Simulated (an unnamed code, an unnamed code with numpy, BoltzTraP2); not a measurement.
## LiHF2: Seebeck coefficient, 900 K against p-type doping, fitted and tested on a withheld row

System: LiHF2, 1 Li, 1 H and 2 F in the cell, space group C2/m. Cell as run: a = 2.991, b = 2.991, c = 5.576 Å, angles 122.4, 122.4, 60.0°, 4 atoms. From the study “Carriers in LiHF2”.

Method: DFT PBEsol, scalar-relativistic, plane waves, PAW (unnamed code). Settings shared by all rows: cutoff 420 eV. Semilocal functionals usually give gaps that are too small, and light masses that are too light along with them.

Boltzmann transport in rigid bands with a constant relaxation time, without phonon drag. Mean of the diagonal.

Computed values, one withheld:

```csv
p-type doping (cm⁻³),"Seebeck coefficient, 900 K (μV/K)"
1.000e17,1137.9
1.000e18,939.4
3.000e18,844.8
1.000e19,?
3.000e19,646.4
1.000e20,542.7
3.000e20,448.2
1.000e21,345.0
```

Q: Choose a law, fit it, and give the withheld Seebeck coefficient, 900 K (p-type doping = 1.000e19 cm⁻³).

**Law.** For a non-degenerate semiconductor the Seebeck coefficient moves by (k/e) ln 10 = 198 μV/K for each decade of carriers, a straight line in log10 n. Only rows with |S| over 200 μV/K (a picked bound, near the onset of degeneracy) and past any maximum of |S| are used. In symbols, S = c0 + c1 log10 n, with Seebeck coefficient, 900 K in μV/K.

**Fit.** Least squares on 7 rows: the means are 19.2044 for log10 n and 700.629 for the value; the sums about the means are Sxx = 12.39 and Sxy = -2456.61. So c1 = Sxy/Sxx = -198.272 and c0 = 700.629 − c1 × 19.2044 = 4508.34.

| p-type doping (cm⁻³) | log10 n | computed | fit | computed − fit |
| --- | --- | --- | --- | --- |
| 1.000e17 | 17 | 1137.9 | 1137.72 | 0.18 |
| 1.000e18 | 18 | 939.4 | 939.44 | -0.04 |
| 3.000e18 | 18.477 | 844.8 | 844.87 | -0.07 |
| 3.000e19 | 19.477 | 646.4 | 646.60 | -0.20 |
| 1.000e20 | 20 | 542.7 | 542.90 | -0.20 |
| 3.000e20 | 20.477 | 448.2 | 448.32 | -0.12 |
| 1.000e21 | 21 | 345.0 | 344.63 | 0.37 |

The slope is -198 μV/K a decade, 100 % of the non-degenerate 198.

**Prediction.** At p-type doping = 1.000e19 cm⁻³, log10 n = 19, so the law predicts 741.17 μV/K. The computed value is 741.0 μV/K, 0.17 below the prediction (under 0.1 % of it). The row lies between fitted rows, so this is an interpolation. The miss is about equal to the rms residual of the fit, 0.20.

Wall times in the study that this comes from, which may hold more runs than are used here (unnamed code, PBEsol, LiHF2, 4 atoms, cutoff 420 eV), all on 2 threads of Intel Xeon Platinum 8488C (Sapphire Rapids), shared host:

| run | k-mesh | dense mesh | runs | wall time |
| --- | --- | --- | --- | --- |
| SCF | 8×8×4 | – | 1 | 2.2 s |
| cell relaxation | 10×10×6 | – | 2 | 9.5 to 39 s each |
| SCF, dense-mesh levels and bands, from a saved state | 10×10×6 | 12×12×8 | 1 | 3.3 s |
| SCF and states at listed k-points, from a saved state | 10×10×6 | – | 3 | 1.5 to 2.1 s each |

[Launcher and loader lines and one remark on files are left out of these logs.]

[Logs are printed without paths, hosts, clocks, repeated set-up lines and the standing remarks that a program may print on its own settings, such as how far it seeks lower states.]

[Hosts, paths, dates, database ids (printed as entryN), source tags and the programs' standing remarks are cut or masked in the printed files.]
